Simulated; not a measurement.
# LiF (Griceite, Fm-3m) under biaxial strain in the (111) plane, part 2 of 3

Wanted: the shifts of the zone-centre modes of LiF (Griceite, Fm-3m) with strain.

DFT PBE, scalar-relativistic, plane waves, PAW; PAW set soft_1.

So far. Step 3 (Tight relaxation): The forces vanish by symmetry and the pressure is 0.003 GPa, within the tolerances set. The cell now holds 8.41 Å³/atom.

### Step 4. Zone-centre response at rest

The modes at rest are the reference of the series, and the response to a field gives the dielectric tensor and the Born charges.

input.yaml

```yaml
crystal:
  lattice:
    - [0.0, 2.0336087792, 2.0336087792]
    - [2.0336087792, 0.0, 2.0336087792]
    - [2.0336087792, 2.0336087792, 0.0]
  atoms:
    - { symbol: Li, position: [0.0, 0.0, 0.0] }
    - { symbol: F, position: [0.5, 0.5, 0.5] }
kpoints:
  mp_grid: { grid: [12, 12, 12] }
hamiltonian:
  xc: pbe
  pseudopotentials: { kind: paw, paw: { folder: soft_1 } }
scf:
  occupations: { method: fixed }
output:
  eigenvalues: true
phonons:
  method: dfpt
  dielectric: true
  rigid_motions: translations
```

Started as:

```sh
> dft run input.yaml --threads 4 --pin off --max-ram 10240MiB --backend cpu --events-out ev --progress --plain --runs-dir out
```

Numbers of over 12 decimals in the logs are rounded to 6 here.

The program printed:

```text
[...]
Crystal: 2 atoms, lattice volume = 16.820 Å³
Basis set: ecut = 420 eV, 331 PW (Γ), exchange–correlation on 40×40×40 points (8 copies of the dense FFT grid, shifted against one another)
Bands: 9, of which v1, the nominal top of the filled ones, is band 5 counted from 1 (4 counted from 0)
Symmetry: 48 space group operations
k-points: 163 of 1728 (irreducible under 8 space group operations, time reversal used)
[...]
SCF iter   1: F=—  HF=-1016.033862 eV  |F-HF|=—  |Δ(HF+E_count)|=         —  Δρ=5.87e-2  dr2=3.07e-1  ethr=3.10e-3  ⟨swp⟩=4.0  Hψ=8141  notcnv=0  defer=296
[...]
SCF iter   8: F=-1016.176277 eV  HF=-1016.176277 eV  |F-HF|=1.14e-13  |Δ(HF+E_count)|=  6.65e-10  Δρ=2.53e-8  dr2=4.89e-14  ethr=1.00e-12  ⟨swp⟩=6.6  Hψ=7323  notcnv=0
SCF 1 converged in 8 iterations: F = -1016.176277 eV  dr2 = 4.89e-14
[...]
NSCF: frozen V_eff on 1 k-points
DFPT response loops at Γ: preconditioner auto → none (the input reference at scf.mixing.eps_inf says where Resta's filter doesn't serve); β = 0.50; Broyden in place of MSR1
SCF converged after 8 iterations
Free energy (F): -1016.176277 eV
[...]
Internal energy: -1016.176277 eV  (E = F + TS)
E sigma→0 (E₀):  -1016.176277 eV
Fermi energy:    0.733192 eV
[...]
--- Band table (eV; the first three rows and the last of 163) ---
[...]
--- Phonons (Γ-DFPT): 2 representative perturbations + reference, on 163 of 1728 k-points (Σ response iterations 7) ---
  k mesh reduced under 8 symmetry operations, with k and −k counted as one. Each operation leaves every solved perturbation unchanged. A smaller set is not considered because the run solves the response to a homogeneous field
  ASR residual: 2.672e-5 → 0.000e0 eV/Å²; symmetrization residual: 9.547e-8 eV/Å²
  ASR residual per site (eV/Å²): 2.09e-5 2.67e-5
  Γ frequencies (cm⁻¹): 0.00 0.00 0.00 265.78 265.78 265.78
  ε∞ (high-frequency dielectric tensor):
        2.048364    -0.000000    -0.000000
        0.000000     2.048364    -0.000000
        0.000000     0.000000     2.048364
  ε⁰ (static dielectric tensor: ions relaxed, cell fixed):
       11.096008     0.000000    -0.000000
        0.000000    11.096008     0.000000
        0.000000     0.000000    11.096008
  ε⁰ − ε∞ (ionic part):
        9.047644     0.000000     0.000000
        0.000000     9.047644     0.000000
        0.000000     0.000000     9.047644
  softest optical mode at Γ: 265.78 cm⁻¹; the repairs (sum rule, projections) moved no ω² at Γ by more than (0.92 cm⁻¹)²
  Born effective charges Z* (e; rows j = field, columns β = displacement):
    site 0:
         1.05380    0.00000    0.00000
        -0.00000    1.05380    0.00000
         0.00000    0.00000    1.05380
    site 1:
        -1.05380   -0.00000    0.00000
         0.00000   -1.05380   -0.00000
         0.00000   -0.00000   -1.05380
  Z* charge neutrality: 1.809e-5 e pre-enforcement
  k-mesh period / interband length: 34.5 Å / 0.76 Å = 45.19 at k = (0.0000, 0.0000, -0.5000), direct gap 10.861 eV — 14 or more, which is no proof of convergence
  optical modes at Γ without the LO–TO term, one row a degenerate level:
      ω (cm⁻¹)  modes    IR ((D/Å)²/amu)
        265.78      3            15.1206
  optical modes at Γ + LO–TO along q̂ = [1.0000, 0.0000, 0.0000]:
      ω (cm⁻¹)  modes    IR ((D/Å)²/amu)
        265.78      2            10.0804
        618.59      1             5.0402
  optical modes at Γ + LO–TO along q̂ = [0.0000, 1.0000, 0.0000]:
      ω (cm⁻¹)  modes    IR ((D/Å)²/amu)
        265.78      2            10.0804
        618.59      1             5.0402
  optical modes at Γ + LO–TO along q̂ = [0.0000, 0.0000, 1.0000]:
      ω (cm⁻¹)  modes    IR ((D/Å)²/amu)
        265.78      2            10.0804
        618.59      1             5.0402
```

The job ended after 4.7 s (4 threads of Arm Neoverse N1, shared host; peak memory 0.35 GiB).

Reading the cycles: dr2 is the Hartree energy of the density residual (eV), the measure of convergence; HF is the Harris–Foulkes estimate of the energy, which meets the free energy F at convergence.

Numbers from this step:

```
sum-rule residual before enforcement                    : 2.67e-5 eV/Å²
miss of the charge sum rule                             : 1.81e-5 e
point group                                             : m-3m
highest optical mode at the zone centre (no LO-TO term) : 265.8 cm⁻¹
lowest optical zone-centre mode                         : 265.8 cm⁻¹
mean high-frequency dielectric constant                 : 2.048
largest Born charge (third of the trace)                : 1.054 e
mean static dielectric constant                         : 11.10
top of the zone-centre spectrum with the field          : 618.6 cm⁻¹
```

Without the LO-TO term. Patterns of degenerate modes are one choice out of their space. The modes at Γ (shares of kinetic energy by element, %):

| mode | frequency (cm⁻¹) | symmetry | Li % | F % |
| --- | --- | --- | --- | --- |
| 1 | 0.0 | acoustic | 27 | 73 |
| 2 | 0.0 | acoustic | 27 | 73 |
| 3 | 0.0 | acoustic | 27 | 73 |
| 4 | 265.8 | T1u | 73 | 27 |
| 5 | 265.8 | T1u | 73 | 27 |
| 6 | 265.8 | T1u | 73 | 27 |

Displacements in mode 5 (265.8 cm⁻¹), the largest set to 1:
```
Li1  0.00  0.00  1.00
F2   0.00  0.00 -0.37
```

Optical modes at the zone centre, without and with the macroscopic field of the longitudinal modes; each column is sorted by frequency, so a row need not hold one and the same mode. Modes with and without the field, by row:

| rank among optical modes | no field (cm⁻¹) | q along (1, 0, 0) (cm⁻¹) |
| --- | --- | --- |
| 1 | 265.8 | 265.8 |
| 2 | 265.8 | 265.8 |
| 3 | 265.8 | 618.6 |

Born charge (rows field, columns displacement) (e), principal values of the symmetric part by kind of site:

| atom | atoms with these values | low | middle | high | mean |
| --- | --- | --- | --- | --- | --- |
| Li1 | 1 | 1.05 | 1.05 | 1.05 | 1.05 |
| F2 | 1 | -1.05 | -1.05 | -1.05 | -1.05 |

In full for F2:

```
-1.05  0.00  0.00
 0.00 -1.05  0.00
 0.00  0.00 -1.05
```

High-frequency dielectric tensor:

```
2.05 0.00 0.00
0.00 2.05 0.00
0.00 0.00 2.05
```

Static dielectric tensor (ions relaxed, fixed cell):

```
11.10  0.00  0.00
 0.00 11.10  0.00
 0.00  0.00 11.10
```

Transverse modes. Lines of the infrared spectrum (strongest = 100):

| position (cm⁻¹) | label | relative intensity |
| --- | --- | --- |
| 266 | T1u | 100 |

Before it was imposed, the acoustic sum rule was missed by 2.7e-5 eV/Å² and the charge sum rule by 1.8e-5 e. Small misses are needed for a sound result but don't prove that mesh and cutoff are converged. The lowest optical mode is real, 266 cm⁻¹.

### Step 5. A member of the series: biaxial strain of +4 % in the (111) plane

The cell takes a biaxial strain of +4 % in the (111) plane. The strained lengths are held, while the rest of the cell and the atoms relax.

input.yaml, the sections that differ from step 4:

```yaml
crystal:
  lattice:
    - [-0.0692011633, 2.0457519672, 2.0457519672]
    - [2.0457519672, -0.0692011633, 2.0457519672]
    - [2.0457519672, 2.0457519672, -0.0692011633]
  atoms:
    - { symbol: Li, position: [0.0, 0.0, 0.0] }
    - { symbol: F, position: [0.5, 0.5, 0.5] }
  conventional_axes: [[-1, 1, 0], [0, -1, 1], [1, 1, 1]]
output:
  forces: true
  stress: true
  eigenvalues: true
relax:
  adjacent_minimum: "off"
  f_tol: 0.001
  max_steps: 60
  cell: { stress_tol: 0.01, fix: [a, b, gamma] }
# kpoints, hamiltonian, scf: as in step 4
# phonons: removed
```

The program printed:

```text
[...]
Crystal: 2 atoms, lattice volume = 17.992 Å³
Basis set: ecut = 420 eV, 337 PW (Γ), exchange–correlation on 40×40×40 points (8 copies of the dense FFT grid, shifted against one another)
Bands: 9, of which v1, the nominal top of the filled ones, is band 5 counted from 1 (4 counted from 0)
Symmetry: 12 space group operations
[...]
k-points: 189 of 1728
[...]
P = ⅓ Tr σ = -3.7078 GPa (-37.078 kbar)
--- Band table (eV; the first three rows and the last of 189) ---
[...]
--- Relaxed structure (4 steps of the walk, 4 accepted, 2 SCFs on fresh bases) ---
[...]
cell:  # Å, volume = 17.9227 Å³
    - [-0.074353, 2.040600, 2.040600]
    - [2.040600, -0.074353, 2.040600]
    - [2.040600, 2.040600, -0.074353]
  atoms:
    - { symbol: Li, position: [0, 0, 0] }
    - { symbol: F, position: [0.5, 0.5, 0.5] }
[key lines of the parts left out:]
SCF converged after 5 iterations
Free energy (F): -1016.151158 eV
Fermi energy:    0.432453 eV
```

Wall time 6.5 s (4 threads); peak memory 0.31 GiB.

The steps of the relaxation:

| step | energy less that of the first step (eV) | largest force component (eV/Å) | pressure (GPa) | volume (Å³) |
| --- | --- | --- | --- | --- |
| 1 | 0.0000 | 0.0000 | -3.91 | 17.99 |
| 2 | -0.0001 | 0.0000 | -3.80 | 17.96 |
| 3 | -0.0002 | 0.0000 | -3.71 | 17.93 |
| 4* | -0.0001 | 0.0000 | -3.72 | 17.93 |
| 5 | -0.0001 | 0.0000 | -3.71 | 17.92 |
| 6* | -0.0001 | 0.0000 | -3.71 | 17.92 |

Relaxation steps marked * repeat the geometry before them on a plane-wave basis chosen anew for their cell, so energy and pressure can jump there.

The run keeps the 12 symmetry operations that it works with, so distortions that break them were not tested.

| conventional cell, symmetrised | before | after | change |
| --- | --- | --- | --- |
| a (Å) | 2.991 | 2.991 | +0.0 % |
| b (Å) | 2.991 | 2.991 | +0.0 % |
| c (Å) | 6.967 | 6.940 | -0.4 % |
| volume (Å³/atom) | 9.00 | 8.96 | -0.4 % |

The relaxed structure:

```
Li F
1.0
    -0.07435    2.04060    2.04060
     2.04060   -0.07435    2.04060
     2.04060    2.04060   -0.07435
Li F
1 1
Direct
  0.00000 0.00000 0.00000
  0.50000 0.50000 0.50000
```

This step gave:

* pressure: -3.708 GPa
* gap on the k-mesh: 8.141 eV
* volume per atom: 8.961 Å³

The forces vanish by symmetry.

The cell shrank by 0.4 % in volume.

### Step 6. Zone-centre modes of the member: biaxial strain of +4 % in the (111) plane

The zone-centre modes follow for biaxial strain of +4 % in the (111) plane, with the response to a field.

input.yaml, the sections that differ from step 5:

```yaml
crystal:
  lattice:
    - [-0.0743527333, 2.0406003972, 2.0406003972]
    - [2.0406003972, -0.0743527333, 2.0406003972]
    - [2.0406003972, 2.0406003972, -0.0743527333]
  atoms:
    - { symbol: Li, position: [0.0, 0.0, 0.0] }
    - { symbol: F, position: [0.5, 0.5, 0.5] }
output:
  eigenvalues: true
phonons:
  method: dfpt
  dielectric: true
  rigid_motions: translations
# kpoints, hamiltonian, scf: as in step 5
# relax: removed
```

The program printed:

```text
[...]
Crystal: 2 atoms, lattice volume = 17.923 Å³
Basis set: ecut = 420 eV, 337 PW (Γ), exchange–correlation on 40×40×40 points (8 copies of the dense FFT grid, shifted against one another)
Bands: 9, of which v1, the nominal top of the filled ones, is band 5 counted from 1 (4 counted from 0)
Symmetry: 12 space group operations
k-points: 476 of 1728 (irreducible under 2 space group operations, time reversal used)
[...]
SCF iter   1: F=—  HF=-1015.993169 eV  |F-HF|=—  |Δ(HF+E_count)|=         —  Δρ=5.77e-2  dr2=3.22e-1  ethr=3.10e-3  ⟨swp⟩=4.0  Hψ=23758  notcnv=0  defer=871
[...]
SCF iter   8: F=-1016.151158 eV  HF=-1016.151158 eV  |F-HF|=4.55e-13  |Δ(HF+E_count)|=  5.89e-10  Δρ=3.86e-8  dr2=1.15e-13  ethr=1.00e-12  ⟨swp⟩=6.6  Hψ=21357  notcnv=0
SCF 1 converged in 8 iterations: F = -1016.151158 eV  dr2 = 1.15e-13
[...]
SCF converged after 8 iterations
Free energy (F): -1016.151158 eV
[...]
Internal energy: -1016.151158 eV  (E = F + TS)
E sigma→0 (E₀):  -1016.151158 eV
Fermi energy:    0.432453 eV
[...]
--- Band table (eV; the first three rows and the last of 476) ---
[...]
ASR residual: 5.046e-5 → 0.000e0 eV/Å²; symmetrization residual: 2.678e-8 eV/Å²
  ASR residual per site (eV/Å²): 5.05e-5 4.26e-5
  Γ frequencies (cm⁻¹): 0.00 0.00 0.00 205.05 205.05 214.13
  ε∞ (high-frequency dielectric tensor):
        2.031069    -0.007069    -0.007069
       -0.007069     2.031069    -0.007069
       -0.007069    -0.007069     2.031069
  ε⁰ (static dielectric tensor: ions relaxed, cell fixed):
       16.100394    -0.595095    -0.595095
       -0.595095    16.100394    -0.595095
       -0.595095    -0.595095    16.100394
  ε⁰ − ε∞ (ionic part):
       14.069325    -0.588027    -0.588027
       -0.588027    14.069325    -0.588027
       -0.588027    -0.588027    14.069325
[...]
Born effective charges Z* (e; rows j = field, columns β = displacement):
    site 0:
         1.06085   -0.00733   -0.00733
        -0.00733    1.06085   -0.00733
        -0.00733   -0.00733    1.06085
    site 1:
        -1.06085    0.00733    0.00733
         0.00733   -1.06085    0.00733
         0.00733    0.00733   -1.06085
  Z* charge neutrality: 2.965e-6 e pre-enforcement
[...]
optical modes at Γ without the LO–TO term, one row a degenerate level:
      ω (cm⁻¹)  modes    IR ((D/Å)²/amu)
        205.05      2            10.3573
        214.13      1             4.9676
  optical modes at Γ + LO–TO along q̂ = [1.0000, 0.0000, 0.0000]:
      ω (cm⁻¹)  modes    IR ((D/Å)²/amu)
        205.05      1             5.1786
        211.20      1             5.0372
        585.31      1             5.1091
  optical modes at Γ + LO–TO along q̂ = [0.0000, 1.0000, 0.0000]:
      ω (cm⁻¹)  modes    IR ((D/Å)²/amu)
        205.05      1             5.1786
        211.20      1             5.0372
        585.31      1             5.1091
  optical modes at Γ + LO–TO along q̂ = [0.0000, 0.0000, 1.0000]:
      ω (cm⁻¹)  modes    IR ((D/Å)²/amu)
        205.05      1             5.1786
        211.20      1             5.0372
        585.31      1             5.1091
```

The job ended after 13 s (4 threads; peak memory 0.5 GiB).

This step gave:

| Property | Result |
| --- | --- |
| sum-rule residual before enforcement | 5.05e-5 eV/Å² |
| miss of the charge sum rule | 2.96e-6 e |
| point group | -3m |
| highest optical mode at the zone centre (no LO-TO term) | 214.1 cm⁻¹ |
| lowest optical zone-centre mode | 205.1 cm⁻¹ |
| mean high-frequency dielectric constant | 2.031 |
| largest Born charge (third of the trace) | 1.061 e |
| mean static dielectric constant | 16.10 |
| top of the zone-centre spectrum with the field | 585.3 cm⁻¹ |

Without the LO-TO term. Patterns of degenerate modes are one choice out of their space. The modes at Γ (shares of kinetic energy by element, %):

| mode | frequency (cm⁻¹) | symmetry | Li % | F % |
| --- | --- | --- | --- | --- |
| 1 | 0.0 | acoustic | 27 | 73 |
| 2 | 0.0 | acoustic | 27 | 73 |
| 3 | 0.0 | acoustic | 27 | 73 |
| 4 | 205.1 | Eu | 73 | 27 |
| 5 | 205.1 | Eu | 73 | 27 |
| 6 | 214.1 | A2u | 73 | 27 |

Transverse modes. Lines of the infrared spectrum (strongest = 100):

| position (cm⁻¹) | label | relative intensity |
| --- | --- | --- |
| 205 | Eu | 100 |
| 214 | A2u | 48 |

Without the LO-TO term the lowest optical mode is real, 205 cm⁻¹, and the highest lies at 214.1 cm⁻¹.

For the highest optical mode at the zone centre (no LO-TO term), step 4 gave 266 cm⁻¹; this run, with strain 4 %, gives 214 cm⁻¹ (-19 %).

### Step 7. Relaxation of a member: biaxial strain of -4 % in the (111) plane

The cell takes a biaxial strain of -4 % in the (111) plane. The strained lengths are held, while the rest of the cell and the atoms relax.

input.yaml, the sections that differ from step 6:

```yaml
crystal:
  lattice:
    - [0.0688774832, 2.0211419112, 2.0211419112]
    - [2.0211419112, 0.0688774832, 2.0211419112]
    - [2.0211419112, 2.0211419112, 0.0688774832]
  atoms:
    - { symbol: Li, position: [0.0, 0.0, 0.0] }
    - { symbol: F, position: [0.5, 0.5, 0.5] }
  conventional_axes: [[-1, 1, 0], [0, -1, 1], [1, 1, 1]]
output:
  forces: true
  stress: true
  eigenvalues: true
relax:
  adjacent_minimum: "off"
  f_tol: 0.001
  max_steps: 60
  cell: { stress_tol: 0.01, fix: [a, b, gamma] }
# kpoints, hamiltonian, scf: as in step 6
# phonons: removed
```

The program printed:

```text
[...]
Crystal: 2 atoms, lattice volume = 15.669 Å³
Basis set: ecut = 420 eV, 307 PW (Γ), exchange–correlation on 40×40×40 points (8 copies of the dense FFT grid, shifted against one another)
Bands: 9, of which v1, the nominal top of the filled ones, is band 5 counted from 1 (4 counted from 0)
Symmetry: 12 space group operations
[...]
k-points: 189 of 1728
[...]
P = ⅓ Tr σ = 5.2316 GPa (52.316 kbar)
--- Band table (eV; the first three rows and the last of 189) ---
[...]
--- Relaxed structure (5 steps of the walk, 5 accepted, 2 SCFs on fresh bases) ---
[...]
cell:  # Å, volume = 15.7246 Å³
    - [0.073735, 2.026000, 2.026000]
    - [2.026000, 0.073735, 2.026000]
    - [2.026000, 2.026000, 0.073735]
  atoms:
    - { symbol: Li, position: [0, 0, 0] }
    - { symbol: F, position: [0.500000, 0.500000, 0.500000] }
[key lines of the parts left out:]
SCF converged after 6 iterations
Free energy (F): -1016.145708 eV
Fermi energy:    1.400246 eV
```

Wall time 7 s (4 threads); peak memory 0.3 GiB.

Step by step:

| step | energy less that of the first step (eV) | largest force component (eV/Å) | pressure (GPa) | volume (Å³) |
| --- | --- | --- | --- | --- |
| 1 | 0.0000 | 0.0000 | 5.54 | 15.67 |
| 2 | 0.0000 | 0.0000 | 5.39 | 15.69 |
| 3 | 0.0000 | 0.0000 | 5.23 | 15.72 |
| 4 | 0.0000 | 0.0000 | 5.23 | 15.72 |
| 5* | -0.0001 | 0.0000 | 5.25 | 15.72 |
| 6 | -0.0001 | 0.0000 | 5.23 | 15.72 |
| 7* | -0.0001 | 0.0000 | 5.23 | 15.72 |

Relaxation steps marked * repeat the geometry before them on a plane-wave basis chosen anew for their cell, so energy and pressure can jump there.

The run keeps the 12 symmetry operations that it works with, so distortions that break them were not tested.

| conventional cell, symmetrised | before | after | change |
| --- | --- | --- | --- |
| a (Å) | 2.761 | 2.761 | -0.0 % |
| b (Å) | 2.761 | 2.761 | -0.0 % |
| c (Å) | 7.121 | 7.146 | +0.4 % |
| volume (Å³/atom) | 7.83 | 7.86 | +0.4 % |

Final coordinates:

```cif
data_structure
_symmetry_space_group_name_H-M 'P 1'
_symmetry_Int_Tables_number 1
_cell_length_a 2.8661
_cell_length_b 2.8661
_cell_length_c 2.8661
_cell_angle_alpha 57.586
_cell_angle_beta 57.586
_cell_angle_gamma 57.586
_cell_volume 15.72
loop_
_atom_site_label
_atom_site_type_symbol
_atom_site_fract_x
_atom_site_fract_y
_atom_site_fract_z
_atom_site_occupancy
Li1 Li 0.00000 0.00000 0.00000 1
F2 F 0.50000 0.50000 0.50000 1
```

Numbers from this step:

| Quantity | Value |
| --- | --- |
| pressure | 5.232 GPa |
| gap on the k-mesh | 9.311 eV |
| volume per atom | 7.862 Å³ |

The forces vanish by symmetry.

The cell grew by 0.4 % in volume.

[end of part 2 of 3]

[Logs are printed without paths, hosts, clocks, repeated set-up lines and the standing remarks that a program may print on its own settings, such as how far it seeks lower states.]

[Hosts, paths, dates, database ids (printed as entryN), source tags and the programs' standing remarks are cut or masked in the printed files.]
